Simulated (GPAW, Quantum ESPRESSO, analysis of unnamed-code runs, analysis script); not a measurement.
**Li_Al in Al2O3 (R-3c): levels and formation energies (GPAW)**

At which Fermi levels does Li_Al in Al2O3 (R-3c) change its charge? Model: a cell of 80 host atoms with 1 Al taken out and 1 Li put in.

Program: GPAW 26.7.0. Level of theory: GPAW plane-wave PAW DFT, PBEsol. Results are calculated unless marked as measured.

## Step 1: The starting structure

The cell holds 80 atoms: 31 Al, 1 Li and 48 O. Its edges and angles: a = 10.292 Å, b = 10.292 Å, c = 10.292 Å, α = 55.4°, β = 55.4°, γ = 55.4°. It derives from Al2O3 (space group R-3c). Nearest the centre at fractional (0.426, 0.426, 0.426): Li2 at 0.00 Å, O49 at 1.86 Å, O20 at 1.86 Å, O26 at 1.86 Å, O25 at 1.98 Å, O18 at 1.98 Å, O47 at 1.98 Å, Al1 at 2.66 Å.

Coordinates:

```xyz
80
Lattice="4.7800 2.7597 8.6863 -4.7800 2.7597 8.6863 0.0000 -5.5194 8.6863" Properties=species:S:1:pos:R:3 pbc="T T T"
Al    0.0000    0.0000    8.4421
Li    0.0000    0.0000   11.1020
Al    0.0000    0.0000    1.9274
Al    0.0000    0.0000    4.5873
O     0.9295   -1.3799    5.4289
O     1.6598    0.1151    7.6005
O    -1.6598   -0.1151    5.4289
O     0.7302    1.4949    5.4289
O    -0.7302   -1.4949    7.6005
O    -0.9295    1.3799    7.6005
Al    0.0000   -2.7597   12.7853
Al    0.0000   -2.7597   15.4451
Al    0.0000   -2.7597    6.2706
Al    0.0000   -2.7597    8.9304
O     0.9295   -4.1396    9.7721
O     1.6598   -2.6447   11.9436
O    -1.6598   -2.8748    9.7721
O     0.7302   -1.2648    9.7721
O    -0.7302   -4.2546   11.9436
O    -0.9295   -1.3799   11.9436
Al   -2.3900    1.3799   12.7853
Al   -2.3900    1.3799   15.4451
Al   -2.3900    1.3799    6.2706
Al   -2.3900    1.3799    8.9304
O    -1.4605    0.0000    9.7721
O    -0.7302    1.4949   11.9436
O    -4.0497    1.2648    9.7721
O    -1.6598    2.8748    9.7721
O    -3.1202   -0.1151   11.9436
O    -3.3195    2.7597   11.9436
Al   -2.3900   -1.3799   17.1284
Al   -2.3900   -1.3799   19.7883
Al   -2.3900   -1.3799   10.6137
Al   -2.3900   -1.3799   13.2736
O    -1.4605   -2.7597   14.1152
O    -0.7302   -1.2648   16.2868
O    -4.0497   -1.4949   14.1152
O    -1.6598    0.1151   14.1152
O    -3.1202   -2.8748   16.2868
O    -3.3195    0.0000   16.2868
Al    2.3900    1.3799   12.7853
Al    2.3900    1.3799   15.4451
Al    2.3900    1.3799    6.2706
Al    2.3900    1.3799    8.9304
O     3.3195    0.0000    9.7721
O     4.0497    1.4949   11.9436
O     0.7302    1.2648    9.7721
O     3.1202    2.8748    9.7721
O     1.6598   -0.1151   11.9436
O     1.4605    2.7597   11.9436
Al    2.3900   -1.3799   17.1284
Al    2.3900   -1.3799   19.7883
Al    2.3900   -1.3799   10.6137
Al    2.3900   -1.3799   13.2736
O     3.3195   -2.7597   14.1152
O     4.0497   -1.2648   16.2868
O     0.7302   -1.4949   14.1152
O     3.1202    0.1151   14.1152
O     1.6598   -2.8748   16.2868
O     1.4605    0.0000   16.2868
Al    0.0000    2.7597   17.1284
Al    0.0000    2.7597   19.7883
Al    0.0000    2.7597   10.6137
Al    0.0000    2.7597   13.2736
O     0.9295    1.3799   14.1152
O     1.6598    2.8748   16.2868
O    -1.6598    2.6447   14.1152
O     0.7302    4.2546   14.1152
O    -0.7302    1.2648   16.2868
O    -0.9295    4.1396   16.2868
Al    0.0000    0.0000   21.4716
Al    0.0000    0.0000   24.1314
Al    0.0000    0.0000   14.9568
Al    0.0000    0.0000   17.6167
O     0.9295   -1.3799   18.4584
O     1.6598    0.1151   20.6299
O    -1.6598   -0.1151   18.4584
O     0.7302    1.4949   18.4584
O    -0.7302   -1.4949   20.6299
O    -0.9295    1.3799   20.6299
```

The host's dielectric constants go in as inputs: (3.30, 3.30, 3.26) along x, y and z for the electrons alone, (9.71, 9.71, 11.85) along x, y and z with the ions, from a response run on this crystal (DFPT, PBEsol, ph.x of Quantum ESPRESSO) at that run's own cell.

The cell's shortest repeat is 9.6 Å.

## Step 2: GPAW: the charge states

Each charge needs its own total energy at its own relaxed structure. GPAW starts from the structures that Quantum ESPRESSO relaxed in the same cell. A uniform background keeps charged cells neutral.

Method: GPAW plane-wave PAW DFT, PBEsol. One state in full; the table below says how the others differ.

run.py

```python
import numpy as np
from ase.io import read, write
from ase.parallel import parprint, world
from gpaw import GPAW, PW
from gpaw import setup_paths
from ase.optimize import BFGS

setup_paths.insert(0, '.')
atoms = read('POSCAR')
calc = GPAW(mode=PW(550),
            xc='PBEsol',
            kpts=[[0.25, 0.25, 0.25]],
            charge=-2,
            occupations={'name': 'fermi-dirac', 'width': 0.001},
            nbands=200,
            convergence={'density': 1e-05, 'forces': 0.001},
            maxiter=150,
            symmetry='off',
            txt='gpaw.txt')
atoms.calc = calc
opt = BFGS(atoms, trajectory='relax.traj', logfile='-')
done = opt.run(fmax=0.025, steps=80)
parprint('Converged:', done)
energy = atoms.get_potential_energy()
forces = atoms.get_forces()
parprint(f'Energy: {energy:.6f} eV, largest force {np.linalg.norm(forces, axis=1).max():.4f} eV/A')
calc.write('gs.gpw')
write('final.xyz', atoms)
for s in range(calc.get_number_of_spins()):
    parprint('Levels (eV), spin', s, calc.get_eigenvalues(kpt=0, spin=s)[-16:].round(3))
field = calc.get_electrostatic_potential()
if world.rank == 0:
    np.save('potential.npy', field)
field = calc.get_pseudo_density()
if world.rank == 0:
    np.save('density.npy', field)
```

POSCAR

```
Al Li Al O  Al O  Al O  Al O  Al O  Al O  Al O  Al O 
 1.0000000000000000
     4.7799813493931840    2.7597235716810609    8.6862846279751231
    -4.7799813493931840    2.7597235716810609    8.6862846279751231
     0.0000000000000000   -5.5194471433621226    8.6862846279751231
 Al  Li  Al  O   Al  O   Al  O   Al  O   Al  O   Al  O   Al  O   Al  O  
   1   1   2   6   4   6   4   6   4   6   4   6   4   6   4   6   4   6
Direct
  0.3287455398529434  0.3296725282987569  0.3297623465247784
  0.4307598676217382  0.4317475369234084  0.4321489003752588
[... 15 atom lines left out ...]
  0.3713050594237306  0.2128120120085687  0.5319112535400187
[... 1 atom line left out ...]
  0.2664003675534145  0.4765099165723102  0.6361127359845196
[... 4 atom lines left out ...]
  0.2120928827070358  0.5318616866941036  0.3722105469041213
  0.4756350175083660  0.6358769847653049  0.2674699153622469
[... 6 atom lines left out ...]
  0.0854091969700034  0.5684224512573596  0.5692427145145511
[... 7 atom lines left out ...]
  0.8200898584777905  0.3231209291397557  0.3262436356753157
[... 5 atom lines left out ...]
  0.5308919319733116  0.3720358157316685  0.2131404872402477
[... 1 atom line left out ...]
  0.6350636647997483  0.2672294701544041  0.4767387566222517
[... 3 atom lines left out ...]
  0.5682994915853518  0.0861462789066116  0.5685661854807124
[... 9 atom lines left out ...]
  0.5675640535392188  0.5689897765899908  0.0864784405329170
[... 16 atom lines left out ...]
  0.7797747802639636  0.9681852570024045  0.6273359785023611
```

On the command line:

```sh
> gpaw-setup -f PBEsol Al Li O
> OMP_NUM_THREADS=1 mpirun -n 4 gpaw python run.py > stdout
```

The log of the run:

```text
[shortened: banners, details of potentials and solvers, and blank lines are left out]
Input parameters:
  mode=PW(ecut=550.0),
  charge=-2,
  convergence={'density': 1e-05, 'forces': 0.001},
  kpts=KPoints(kpts=array([[0.25, 0.25, 0.25]])),
  maxiter=150,
  nbands=200,
  occupations=Occupations(name='fermi-dirac', width=0.001),
  symmetry=Symmetry(point_group=False, time_reversal=False),
  xc=XC(name='PBEsol')
Atoms  # Å, Bohr magnetons
|    | symbol |         x |         y |         z |    initial magnetic moments |
|  0 |     Al | -0.004431 | -0.003054 |  8.583616 | ( 0.0000,  0.0000,  0.0000) |
[...]
Unit cell  # Å
| periodic |         x |         y |        z |   lengths |    angles |
|      yes |  4.779981 |  2.759724 | 8.686285 | 10.291542 | 55.350205 |
|      yes | -4.779981 |  2.759724 | 8.686285 | 10.291542 | 55.350205 |
|      yes |  0.000000 | -5.519447 | 8.686285 | 10.291542 | 55.350204 |
Number of symmetries: 1
|   | kind |            matrix            |
| 0 |  E   |  1, 0, 0,  0, 1, 0,  0, 0, 1 |
BZ-sampling:
  Number of BZ points: 1
  Number of IBZ points: 1
K-points  # in reciprocal-cell coordinates
|   |                                coordinates |     weight |
| 0 | (  0.25000000,   0.25000000,   0.25000000) | 1.00000000 |
Plane wave coefficients: 20148
Cutoff: 550.0 eV
Spin-components: 1 (collinear spins)
Bands:           200
Projectors:      400
Spin-degeneracy: 2
Datatype:        complex128
Density:
  Valence electrons: 382.0
  Components: 1
  Grid points: [56 56 56]
  Charge: -2.0  # |e|
Potential:
  Grid points: [56 56 56]
species:
  Al:
    valence: 3
[...]
|iter:   2| | -638.496594 | -1.49 | -0.75 |      |
|iter:   3| | -604.236145 | -0.72 | -0.80 |      |
|iter:   4| | -604.671216 | -2.00 | -1.35 |      |
[...]
|iter:   9| | -604.870702c| -6.70 | -4.16 |      |
|iter:  10| | -604.870702c| -7.87c| -4.75 |      |
|iter:  11| | -604.870702c| -8.09c| -5.12c|      |
|iter:  12| | -604.870702c| -8.80c| -5.64c|-3.54c|
Converged in 12 steps
[...]
Energy contributions relative to reference atoms: (reference = -302125.408356)
Energy contributions:
  Kinetic:         675.462048
  Coulomb:        -556.004361
  Zero:              4.570823
  External:          0.000000
  Xc:             -728.899212
  Entropy:          -0.000000
[...]
Free energy:    -604.870702
  Extrapolated:   -604.870702
[...]
Fermi level: 7.590
[...]
| band index |      eig [eV] | occ [0-2] |
|          0 |       -13.223 |     2.000 |
[...]
Gap: 5.994 eV
[...]
Forces  # eV/Ang
|        x |        y |        z |
|  0.00761 | -0.00497 | -0.02997 |  # Al   0
[...]
SCF iterations
|iter     | |      energy | eigst |  dens |force |
[...]
Converged in 7 steps
[...]
Energy contributions relative to reference atoms: (reference = -302125.408356)
Energy contributions:
  Kinetic:         675.103287
  Coulomb:        -555.666986
  Zero:              4.571499
  External:          0.000000
  Xc:             -728.881073
  Entropy:          -0.000000
[...]
Free energy:    -604.873273
  Extrapolated:   -604.873273
[...]
Fermi level: 7.590
[...]
| band index |      eig [eV] | occ [0-2] |
|          0 |       -13.228 |     2.000 |
[...]
Gap: 5.978 eV
[...]
Forces  # eV/Ang
|        x |        y |        z |
|  0.00154 |  0.00100 |  0.00957 |  # Al   0
[key lines of the parts left out:]
dipole moment: (-1.606046, -1.386400, -31.213795)  # |e|*Ang
```

Elapsed: 2.7 min, on 4 MPI ranks of Arm Neoverse V2, shared host; peak memory 2.1 GiB.

The runs, on 4 MPI ranks of Arm Neoverse V2, shared host:

```csv
charge,moment held (μB),k-points,occupations,outcome,force calls,largest force component (eV/Å),time
−2,no spin,"one point at (¼, ¼, ¼)",0.001 eV wide,converged,4,0.013,2.7 min
0,no spin,"one point at (¼, ¼, ¼)",0.001 eV wide,converged,6,0.025,6.1 min
−1,1,"one point at (¼, ¼, ¼)",0.001 eV wide,converged,7,0.022,12 min
0,2,"one point at (¼, ¼, ¼)",0.001 eV wide,converged,4,0.022,8.3 min
```

## Step 3: Corrections and levels

A charged cell interacts with its periodic copies and the background. The energy of a point charge, screened by the host's static dielectric constant, removes the leading part. The potential at far atoms (Gaussian weight of 0.7 Å), less the host's and less the model's, gives a shift, which enters times the charge.

The host is the defect-free supercell at the same k-points; band edges come from the unit cell, dense mesh. Chemical potentials: Al (fcc), Li (bcc) and O (O2 molecule), in the same program.

GPAW, by state, in eV:

```csv
charge,moment (μB),"energy over the host, electrons at the valence top",point-charge term,shift at far sites,its spread,correction
−2,0,9.427,0.908,-0.143,0.043,1.195
0,0,9.372,0.000,-0.250,0.025,0.000
−1,1,9.280,0.227,-0.187,0.023,0.415
0,2,9.268,0.000,-0.249,0.032,0.000
```

Potentials at atomic sites for charge −2, some of the atoms:

```csv
atom,"distance from the model charge, at the starting site (Å)",potential less the host's (eV),point-charge model (eV)
O49,1.967,0.785,0.516
O25,2.075,0.702,0.479
Al41,3.200,-0.114,0.041
O29,3.244,-0.132,0.020
Al54,3.494,-0.172,-0.016
O45,3.584,-0.188,-0.035
O10,3.880,0.026,-0.043
O58,4.368,-0.233,-0.110
O19,4.413,-0.245,-0.118
O15,4.458,-0.253,-0.129
Al52,4.774,-0.243,-0.114
O8,5.076,-0.255,-0.141
O55,5.260,-0.243,-0.181
O56,5.389,-0.312,-0.184
Al31,5.466,-0.356,-0.158
Al71,5.766,-0.263,-0.175
```

Levels between the charges obtained, the lowest state of each, in eV from the valence top:

```csv
level,corrected,uncorrected
(0/−1),0.426,0.012
(−1/−2),0.927,0.147
```

Limit set by the element alone; other compounds of these elements are not counted. Chemical potentials from the elements' reference states: Al 0.00 eV, O -5.10 eV, Li 0.00 eV. Formation energy by charge state (Al-rich; gap 5.98 eV):

```csv
charge,at valence top (eV),at conduction bottom (eV),correction included (eV)
0,7.13,7.13,0.00
−1,7.56,1.58,0.41
−2,8.49,-3.47,1.19
```

(Fermi level (eV), lowest formation energy (eV)): (0.00, 7.13), (0.54, 7.02), (1.09, 6.31), (1.63, 5.23), (2.17, 4.14), (2.71, 3.06), (3.26, 1.96), (3.81, 0.88), (4.35, -0.21), (4.89, -1.30), (5.43, -2.38), (5.98, -3.47)

Limit set by the element alone; other compounds of these elements are not counted. Chemical potentials from the elements' reference states: O 0.00 eV, Al -7.64 eV, Li 0.00 eV. Formation energy by charge state (O-rich; gap 5.98 eV):

```csv
charge,at valence top (eV),at conduction bottom (eV),correction included (eV)
0,-0.51,-0.51,0.00
−1,-0.08,-6.06,0.41
−2,0.84,-11.11,1.19
```

```csv
Fermi level (eV),lowest formation energy (eV)
0.00,-0.51
0.54,-0.63
1.09,-1.33
1.63,-2.41
2.17,-3.50
2.71,-4.59
3.26,-5.68
3.81,-6.77
4.35,-7.85
4.89,-8.94
5.43,-10.02
5.98,-11.11
```

## Step 4: Outcome

```json
{
 "gap of the host": "5.98 eV",
 "level (0/minus 1)": "0.43 eV above the valence top",
 "level (minus 1/minus 2)": "0.93 eV above the valence top",
 "formation energy at charge 0, Fermi level at the valence top, the exchanged atoms from their elements": "7.13 eV",
 "formation energy at charge minus 1, Fermi level at the valence top, the exchanged atoms from their elements": "7.56 eV",
 "formation energy at charge minus 2, Fermi level at the valence top, the exchanged atoms from their elements": "8.49 eV"
}
```

With GPAW, Li_Al has (0/−1) at 0.43 and (−1/−2) at 0.93 eV above the valence top, in a gap of 5.98 eV (charges −2 to 0 were run). The largest correction, 1.195 eV at charge −2, is 0.908 eV from the point charge and 0.286 eV from the shift. Under Al-rich conditions the lowest formation energy of the charges run is negative for Fermi levels from 4.24 to 5.98 eV. Under O-rich conditions the lowest formation energy of the charges run is negative for Fermi levels from 0.00 to 5.98 eV. The foreign element is taken from its own standard phase; compounds that it forms with the host's elements would lower its chemical potential, for oxides and fluorides by several eV, and raise these energies as much. Where the chemical potentials rest on the O2 molecule, as in the limit rich in that element, it is taken at 0 K, with no correction of the binding and no zero-point energy. Keep in mind: one k-point off the zone centre stands for the whole zone; PBEsol makes the gap too small and tends to spread out bound carriers.

[Logs are printed without paths, hosts, clocks, repeated set-up lines and the standing remarks that a program may print on its own settings, such as how far it seeks lower states.]

[Hosts, paths, dates, database ids (printed as entryN), source tags and the programs' standing remarks are cut or masked in the printed files.]

[Where a table of states has a column of steps, it counts the stored structures, which are thinned; the runs took as many ionic steps or more.]

[For some hosts the program warned that the k-mesh of the response run may be too coarse for force constants and the static dielectric constant; such warnings are not shown here.]

[This study's Quantum ESPRESSO runs used version 7.5.]
